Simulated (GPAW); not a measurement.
**Optical spectrum of PbO (Litharge), level by level**

Settings are changed, step by step, from a base run on PbO (Litharge). The cell comes from an older database entry, whose edges can differ from later determinations, mostly by under a per cent.

Calculated with GPAW 26.7.0; DFT, LDA, plane-wave PAW (GPAW data sets), scalar-relativistic, RPA, optical limit.

Most raw output is cut from this account.

The database entry behind the starting cell differs from later determinations by our own check (an axis about 0.4 % long against later determinations), so it need not match the best structure at ambient conditions.

## (1) The starting structure

It takes space group P4/nmm (No. 129, tetragonal). The conventional cell has a = 3.990 Å, b = 3.990 Å, c = 5.010 Å, α = 90.00°, β = 90.00°, γ = 90.00°. Nearest to Pb lie 4 O at 2.33 Å. Nearest to O lie 4 Pb at 2.33 Å. Farther neighbours and most contacts between anions are not listed.

Coordinates:

```
Pb O
1.0
     3.99000    0.00000    0.00000
     0.00000    3.99000    0.00000
     0.00000    0.00000    5.01000
Pb O
2 2
Direct
  0.50000 0.00000 0.76000
  0.00000 0.50000 0.24000
  0.50000 0.50000 0.00000
  0.00000 0.00000 0.00000
```

## (2) Ground state

The self-consistent density comes first; it also tells whether there is a gap, which decides the occupations and the need for a Drude term.

This step: DFT, LDA, plane-wave PAW (GPAW data sets), scalar-relativistic, ground state (GPAW 26.7.0).

gs.py reads:

```python
from ase import Atoms
from ase.dft.bandgap import bandgap
from gpaw import GPAW, PW, FermiDirac

atoms = Atoms(['Pb', 'Pb', 'O', 'O'],
              cell=[[3.990000000000, 0.000000000000, 0.000000000000],
                    [0.000000000000, 3.990000000000, 0.000000000000],
                    [0.000000000000, 0.000000000000, 5.010000000000]],
              scaled_positions=[[0.500000000000, 0.000000000000, 0.760000000000],
                                [0.000000000000, 0.500000000000, 0.240000000000],
                                [0.500000000000, 0.500000000000, 0.000000000000],
                                [0.000000000000, 0.000000000000, 0.000000000000]],
              pbc=[True, True, True])
atoms.calc = GPAW(mode=PW(400), xc='LDA', kpts={'size': (6, 6, 5), 'gamma': True},
                  occupations=FermiDirac(0.05), maxiter=150, txt='gs.txt')
print('energy (eV)', atoms.get_potential_energy())
print('Fermi level (eV)', atoms.calc.get_fermi_level())
print('valence electrons', atoms.calc.get_number_of_electrons())
print('gap (eV)', bandgap(atoms.calc, output=None)[0])
print('direct gap (eV)', bandgap(atoms.calc, direct=True, output=None)[0])
atoms.calc.write('gs.gpw')
```

On the command line:

```bash
$ OMP_NUM_THREADS=1 python gs.py
```

The job ended after 19 s (1 thread of Arm Neoverse V1, shared host; peak memory 0.16 GiB).

Numbers from this step:

```
energy                 : -21.49 eV
Fermi energy           : 5.765 eV
gap on the k-mesh      : 1.053 eV
direct gap on the mesh : 2.005 eV
electrons              : 40
```

There is a gap, 1.05 eV on this mesh (points off the mesh can give less), so no carriers' term is needed.

## (3) Bands for the response

The response needs many more empty bands than the density does.

This step: DFT, LDA, plane-wave PAW (GPAW data sets), scalar-relativistic, bands at fixed density (GPAW 26.7.0).

nscf.py reads:

```python
from ase.dft.bandgap import bandgap
from gpaw import GPAW, FermiDirac

calc = GPAW('gs.gpw').fixed_density(kpts={'size': (8, 8, 6), 'gamma': True}, nbands=65, convergence={'bands': 59},
                                    occupations=FermiDirac(0.001), txt='nscf.txt')
print('gap (eV)', bandgap(calc, output=None)[0])
print('direct gap (eV)', bandgap(calc, direct=True, output=None)[0])
print('top band over the Fermi level (eV)', min(calc.get_eigenvalues(kpt=k)[58] for k in range(len(calc.get_ibz_k_points()))) - calc.get_fermi_level())
calc.write('full.gpw', mode='all')
```

On the command line:

```bash
$ OMP_NUM_THREADS=1 python nscf.py
```

It took 2.2 min on 1 thread; peak memory 0.26 GiB.

This step gave:

| Quantity | Value |
| --- | --- |
| gap on the k-mesh | 1.042 eV |

## (4) Dielectric function, RPA

Local fields let the induced charge screen the field inside the cell, which as a rule lowers ε, most along directions where the density is uneven.

This step: DFT, LDA, plane-wave PAW (GPAW data sets), scalar-relativistic, RPA, optical limit (GPAW 26.7.0).

df.py reads:

```python
from gpaw.response.df import DielectricFunction

df = DielectricFunction('full.gpw', frequencies={'type': 'nonlinear', 'domega0': 0.03, 'omega2': 8},
                        ecut=50,
                        eta=0.1,
                        nbands=59,
                        txt='df.txt')
for direction in ['x', 'z']:
    df.get_dielectric_function(xc='RPA', direction=direction, filename=f'df_{direction}.csv')
```

On the command line:

```bash
$ OMP_NUM_THREADS=1 python df.py
```

Run time: 20 s. Hardware: 1 thread; peak memory 0.31 GiB.

Read-outs, printed or worked out from the files:

- electronic dielectric constant ε∞, mean over x, y and z (by symmetry where fewer were run): 6.644
- main peak of Im epsilon, first axis: 3.924 eV
- centre of weight of the strongest loss peak in the window: 20.75 eV

The Im ε has structure finer than the step of the table below, so its rows give means over 0.5 eV, whole bins alone (the curve runs from 0 to 28.7 eV). Peaks (eV: height): E ∥ x 3.94: 12.9, 4.47: 11.7, 5.51: 6.94; E ∥ z 4.42: 14.1, 5.51: 5.62, 6.99: 5.23.

Values under the direct gap are tails of Lorentzian lines. Table of Im ε by photon energy; means over each step:

| photon energy (eV) | E ∥ x | E ∥ z |
| --- | --- | --- |
| 0.5 | 0.0318 | 0.0279 |
| 1.0 | 0.0734 | 0.0637 |
| 1.5 | 0.157 | 0.126 |
| 2.0 | 0.559 | 0.420 |
| 2.5 | 1.49 | 1.52 |
| 3.0 | 3.78 | 3.75 |
| 3.5 | 9.01 | 5.99 |
| 4.0 | 11.1 | 9.83 |
| 4.5 | 10.3 | 12.2 |
| 5.0 | 6.04 | 6.36 |
| 5.5 | 5.81 | 4.69 |
| 6.0 | 5.51 | 3.78 |
| 6.5 | 5.92 | 3.79 |
| 7.0 | 4.22 | 4.54 |
| 7.5 | 2.87 | 3.69 |
| 8.0 | 2.40 | 2.15 |
| 8.5 | 2.37 | 1.62 |
| 9.0 | 2.18 | 1.45 |
| 9.5 | 2.08 | 1.33 |
| 10.0 | 2.37 | 1.39 |
| 10.5 | 2.11 | 2.00 |
| 11.0 | 1.72 | 1.68 |
| 11.5 | 1.15 | 1.35 |
| 12.0 | 0.811 | 0.987 |
| 12.5 | 0.847 | 0.775 |
| 13.0 | 0.768 | 0.698 |
| 13.5 | 0.913 | 0.579 |
| 14.0 | 0.958 | 0.475 |
| 14.5 | 1.27 | 0.714 |
| 15.0 | 1.30 | 1.09 |
| 15.5 | 1.35 | 1.04 |
| 16.0 | 1.04 | 0.796 |
| 16.5 | 0.940 | 0.589 |
| 17.0 | 0.774 | 0.489 |
| 17.5 | 0.755 | 0.473 |
| 18.0 | 0.871 | 0.537 |
| 18.5 | 0.924 | 0.682 |
| 19.0 | 0.863 | 0.739 |
| 19.5 | 0.706 | 0.659 |
| 20.0 | 0.619 | 0.572 |
| 20.5 | 0.546 | 0.485 |
| 21.0 | 0.514 | 0.551 |
| 21.5 | 0.484 | 0.678 |
| 22.0 | 0.476 | 0.574 |
| 22.5 | 0.557 | 0.560 |
| 23.0 | 0.679 | 0.705 |
| 23.5 | 0.554 | 0.663 |
| 24.0 | 0.363 | 0.468 |
| 24.5 | 0.315 | 0.498 |
| 25.0 | 0.316 | 0.416 |
| 25.5 | 0.319 | 0.405 |
| 26.0 | 0.301 | 0.379 |
| 26.5 | 0.276 | 0.365 |
| 27.0 | 0.254 | 0.392 |
| 27.5 | 0.252 | 0.432 |
| 28.0 | 0.256 | 0.504 |

## (5) Fewer bands

Transitions reach only as high as the empty bands summed, and the bands left out also lower the static response.

Changes to df.py since step 4:

```diff
@@ -5,5 +5,5 @@
                         eta=0.1,
-                        nbands=59,
+                        nbands=33,
                         txt='df.txt')
-for direction in ['x', 'z']:
+for direction in ['x']:
     df.get_dielectric_function(xc='RPA', direction=direction, filename=f'df_{direction}.csv')
```

On the command line:

```bash
$ OMP_NUM_THREADS=1 python df.py
```

Run time: 11 s. Hardware: 1 thread; peak memory 0.3 GiB.

Numbers from this step:

| Item | Value |
| --- | --- |
| electronic dielectric constant ε∞ along x | 6.747 |
| main peak of Im epsilon, first axis | 3.926 eV |

The runs together. Im ε against photon energy; read off at these points:

| photon energy (eV) | base run | fewer bands |
| --- | --- | --- |
| 0.00 | 0 | 0 |
| 0.50 | 0.0315 | 0.0313 |
| 1.00 | 0.0722 | 0.0717 |
| 1.50 | 0.148 | 0.147 |
| 2.00 | 0.775 | 0.771 |
| 2.50 | 1.33 | 1.32 |
| 3.00 | 4.47 | 4.41 |
| 3.50 | 9.48 | 9.33 |
| 3.94 | 12.8 | 12.8 |
| 4.00 | 12.0 | 11.9 |
| 4.50 | 11.6 | 11.6 |
| 5.00 | 5.85 | 5.90 |
| 5.50 | 6.88 | 6.93 |
| 6.00 | 5.59 | 5.59 |
| 6.50 | 5.57 | 5.58 |
| 6.66 | 6.55 | 6.60 |
| 7.00 | 3.97 | 4.04 |
| 7.50 | 2.62 | 2.67 |
| 8.00 | 2.36 | 2.41 |
| 8.50 | 2.46 | 2.51 |
| 9.00 | 2.15 | 2.20 |
| 9.50 | 2.08 | 2.13 |
| 10.00 | 2.48 | 2.56 |
| 10.50 | 1.96 | 2.05 |
| 11.00 | 1.60 | 1.73 |
| 11.50 | 1.16 | - |
| 12.00 | 0.765 | - |
| 12.50 | 0.826 | - |
| 13.00 | 0.823 | - |
| 13.50 | 1.01 | - |
| 14.00 | 0.893 | - |
| 14.50 | 1.25 | - |
| 15.00 | 1.29 | - |
| 15.50 | 1.43 | - |
| 16.00 | 1.04 | - |
| 16.50 | 0.991 | - |
| 17.00 | 0.745 | - |
| 17.50 | 0.712 | - |
| 18.00 | 0.863 | - |
| 18.50 | 0.929 | - |
| 19.00 | 0.867 | - |
| 19.50 | 0.684 | - |
| 20.00 | 0.626 | - |
| 20.50 | 0.549 | - |
| 21.00 | 0.508 | - |
| 21.50 | 0.468 | - |
| 22.00 | 0.467 | - |
| 22.50 | 0.562 | - |
| 23.00 | 0.712 | - |
| 23.50 | 0.558 | - |
| 24.00 | 0.349 | - |
| 24.50 | 0.308 | - |
| 25.00 | 0.316 | - |
| 25.50 | 0.316 | - |
| 26.00 | 0.303 | - |
| 26.50 | 0.276 | - |
| 27.00 | 0.248 | - |
| 27.50 | 0.246 | - |
| 28.00 | 0.264 | - |
| 28.50 | 0.215 | - |

ε∞ along x goes from 6.85 to 6.75 and the main peak hardly moves (3.924 to 3.926 eV), at about the same cost with the bands' step included (this step alone took 11 s, against 20 s). The two runs hold different numbers of directions, so their times don't compare closely.

## (6) Bootstrap kernel with scissors of 1 eV

The bootstrap kernel takes its long-range strength from the dielectric function itself, with no typed parameter.

This step: DFT, LDA, plane-wave PAW (GPAW data sets), scalar-relativistic, linear-response TDDFT with the bootstrap kernel, optical limit (GPAW 26.7.0).

df.py reads:

```python
from gpaw.response.df import DielectricFunction

df = DielectricFunction('full.gpw', frequencies={'type': 'nonlinear', 'domega0': 0.03, 'omega2': 8},
                        ecut=50,
                        eta=0.1,
                        nbands=59,
                        eshift=1,
                        txt='df.txt')
for direction in ['x']:
    df.get_dielectric_function(xc='Bootstrap', direction=direction, filename=f'df_{direction}.csv')
```

On the command line:

```bash
$ OMP_NUM_THREADS=1 python df.py
```

Elapsed: 20 s, on 1 thread; peak memory 0.31 GiB.

Read-outs, printed or worked out from the files:

* electronic dielectric constant ε∞ along x: 6.659
* main peak of Im epsilon, first axis: 4.432 eV
* centre of weight of the strongest loss peak in the window: 21.78 eV

The Im ε has structure finer than the step of the table below, so its rows give means over 1 eV, whole bins alone (the curve runs from 0 to 28.7 eV). Peaks (eV: height): base run 3.9: 12.9, 4.5: 11.7, 5.5: 6.94; bootstrap kernel with scissors of 1 eV 4.4: 16.6, 5.4: 11.9.

The runs together. The Im ε by photon energy; means over each step:

| photon energy (eV) | base run | bootstrap kernel with scissors of 1 eV |
| --- | --- | --- |
| 1 | 0.0775 | 0.0462 |
| 2 | 0.596 | 0.137 |
| 3 | 4.27 | 0.983 |
| 4 | 10.7 | 8.08 |
| 5 | 7.03 | 13.0 |
| 6 | 5.64 | 6.45 |
| 7 | 4.46 | 5.36 |
| 8 | 2.42 | 3.89 |
| 9 | 2.17 | 2.24 |
| 10 | 2.24 | 2.04 |
| 11 | 1.71 | 2.13 |
| 12 | 0.902 | 1.58 |
| 13 | 0.803 | 0.854 |
| 14 | 1.00 | 0.785 |
| 15 | 1.34 | 0.998 |
| 16 | 1.09 | 1.32 |
| 17 | 0.794 | 1.05 |
| 18 | 0.866 | 0.769 |
| 19 | 0.847 | 0.847 |
| 20 | 0.615 | 0.819 |
| 21 | 0.517 | 0.597 |
| 22 | 0.487 | 0.504 |
| 23 | 0.639 | 0.480 |
| 24 | 0.387 | 0.628 |
| 25 | 0.314 | 0.374 |
| 26 | 0.299 | 0.309 |
| 27 | 0.258 | 0.294 |
| 28 | 0.247 | 0.254 |

ε∞ along x goes from 6.85 to 6.66, the main peak goes from 3.92 to 4.43 eV and the centre of weight of the strongest loss peak goes from 20.8 to 21.8 eV, at about the same cost with the bands' step included (this step alone took 20 s, against 20 s). Kernel and scissors change together here, so their effects are mixed. The two runs hold different numbers of directions, so their times don't compare closely.

## (7) Another setting tried

In this try the input is made faulty on purpose, to show what that does.

This step: DFT, LDA, plane-wave PAW (GPAW data sets), scalar-relativistic, linear-response TDDFT with the alda2 kernel, optical limit (GPAW 26.7.0).

df.py reads:

```python
from gpaw.response.df import DielectricFunction

df = DielectricFunction('full.gpw', frequencies={'type': 'nonlinear', 'domega0': 0.03, 'omega2': 8},
                        ecut=50,
                        eta=0.1,
                        nbands=59,
                        txt='df.txt')
for direction in ['x']:
    df.get_dielectric_function(xc='ALDA2', direction=direction, filename=f'df_{direction}.csv')
```

On the command line:

```bash
$ OMP_NUM_THREADS=1 python df.py
```

Run time: 20 s. Hardware: 1 thread; peak memory 0.31 GiB.

The run ended with an error.

The fault put into the input: a kernel that the program lacks.

The cure is a kernel that the program knows, such as RPA or ALDA.

## (8) Scissors of 1 eV

The gap is opened by hand; the transitions move up and the static response falls.

This step: DFT, LDA, plane-wave PAW (GPAW data sets), scalar-relativistic, RPA, optical limit (GPAW 26.7.0).

Changes to df.py since step 7:

```diff
@@ -6,4 +6,5 @@
                         nbands=59,
+                        eshift=1,
                         txt='df.txt')
 for direction in ['x']:
-    df.get_dielectric_function(xc='ALDA2', direction=direction, filename=f'df_{direction}.csv')
+    df.get_dielectric_function(xc='RPA', direction=direction, filename=f'df_{direction}.csv')
```

On the command line:

```bash
$ OMP_NUM_THREADS=1 python df.py
```

It took 20 s on 1 thread; peak memory 0.31 GiB.

This step gave:

* electronic dielectric constant ε∞ along x: 5.880
* main peak of Im epsilon, first axis: 4.923 eV
* centre of weight of the strongest loss peak in the window: 22.00 eV

The Im ε has structure finer than the step of the table below, so its rows give means over 1 eV, whole bins alone (the curve runs from 0 to 28.7 eV). Peaks (eV: height): base run 3.9: 12.9, 4.5: 11.7, 5.5: 6.94; scissors of 1 eV 4.9: 12.9, 5.5: 11.7, 6.5: 6.92.

The runs together. Im ε against photon energy; means over each step:

| photon energy (eV) | base run | scissors of 1 eV |
| --- | --- | --- |
| 1 | 0.0775 | 0.0339 |
| 2 | 0.596 | 0.0967 |
| 3 | 4.27 | 0.609 |
| 4 | 10.7 | 4.29 |
| 5 | 7.03 | 10.8 |
| 6 | 5.64 | 7.08 |
| 7 | 4.46 | 5.67 |
| 8 | 2.42 | 4.48 |
| 9 | 2.17 | 2.44 |
| 10 | 2.24 | 2.18 |
| 11 | 1.71 | 2.26 |
| 12 | 0.902 | 1.73 |
| 13 | 0.803 | 0.911 |
| 14 | 1.00 | 0.810 |
| 15 | 1.34 | 1.01 |
| 16 | 1.09 | 1.35 |
| 17 | 0.794 | 1.10 |
| 18 | 0.866 | 0.800 |
| 19 | 0.847 | 0.871 |
| 20 | 0.615 | 0.852 |
| 21 | 0.517 | 0.621 |
| 22 | 0.487 | 0.520 |
| 23 | 0.639 | 0.491 |
| 24 | 0.387 | 0.645 |
| 25 | 0.314 | 0.390 |
| 26 | 0.299 | 0.317 |
| 27 | 0.258 | 0.302 |
| 28 | 0.247 | 0.260 |

ε∞ along x goes from 6.85 to 5.88, the main peak goes from 3.92 to 4.92 eV and the centre of weight of the strongest loss peak goes from 20.8 to 22.0 eV, at about the same cost with the bands' step included (this step alone took 20 s, against 20 s). The two runs hold different numbers of directions, so their times don't compare closely.

## (9) Runs side by side

Missteps, static runs and runs along another axis are left out of this table.

Times include the step that made the bands; memory is that of the last step alone.

Times are for 1 thread of Arm Neoverse V1, shared host. The runs compared:

| no. | run | electronic dielectric constant ε∞ along x | main peak of Im epsilon, first axis (eV) | time | memory (GiB) |
| --- | --- | --- | --- | --- | --- |
| 1 | dielectric function, RPA | 6.849 | 3.924 | 2.6 min | 0.31 |
| 2 | fewer bands | 6.747 | 3.926 | 2.4 min | 0.3 |
| 3 | bootstrap kernel with scissors of 1 eV | 6.659 | 4.432 | 2.5 min | 0.31 |
| 4 | scissors of 1 eV | 5.880 | 4.923 | 2.5 min | 0.31 |

## (10) Results

```json
{"electronic dielectric constant ε∞, mean over x, y and z (by symmetry where fewer were run) (RPA)": "6.64", "main peak of Im epsilon, first axis": "3.92 eV", "centre of weight of the strongest loss peak in the window, first axis": "20.8 eV"}
```

In words: ε∞, missteps apart, moves most in “scissors of 1 eV, E ∥ x” (-14 %), “bootstrap kernel with scissors of 1 eV, E ∥ x” (-3 %) and “fewer bands, E ∥ x” (-1 %). On the mesh the gap is 1.04 eV and the least direct gap 2.01 eV, so on this mesh the band edges lie at different points. Across the runs of step 9 the electronic dielectric constant ε∞ along x runs from 5.88 (scissors of 1 eV) to 6.85 (dielectric function, RPA). In the base spectrum excitons and phonon-assisted transitions are missing; LDA gaps are as a rule too small, which pulls the onset down and ε∞ up, while the missing spin-orbit coupling works the other way with such heavy atoms. Long-range and bootstrap kernels model the attraction of electron and hole only roughly. Spin-orbit coupling is left out although heavy atoms are present. The sum runs over mesh points, so small or evenly spaced maxima can still be ripples of the mesh. The curves end at 29 eV, about where the summed bands run out. In this version of GPAW the matrix elements of the optical limit are incomplete, which can lower ε − 1 by up to a tenth where first-row anions or d states rule, and shift it by more in d metals. Besides steps told in other documents, this task had 1 step that the program refused or didn't finish; those not told in a step above aren't shown.

[Machine, clock and banner lines and Python warnings are left out of the logs.]

[Logs are printed without paths, hosts, clocks, repeated set-up lines and the standing remarks that a program may print on its own settings, such as how far it seeks lower states.]

[Hosts, paths, dates, database ids (printed as entryN), source tags and the programs' standing remarks are cut or masked in the printed files.]
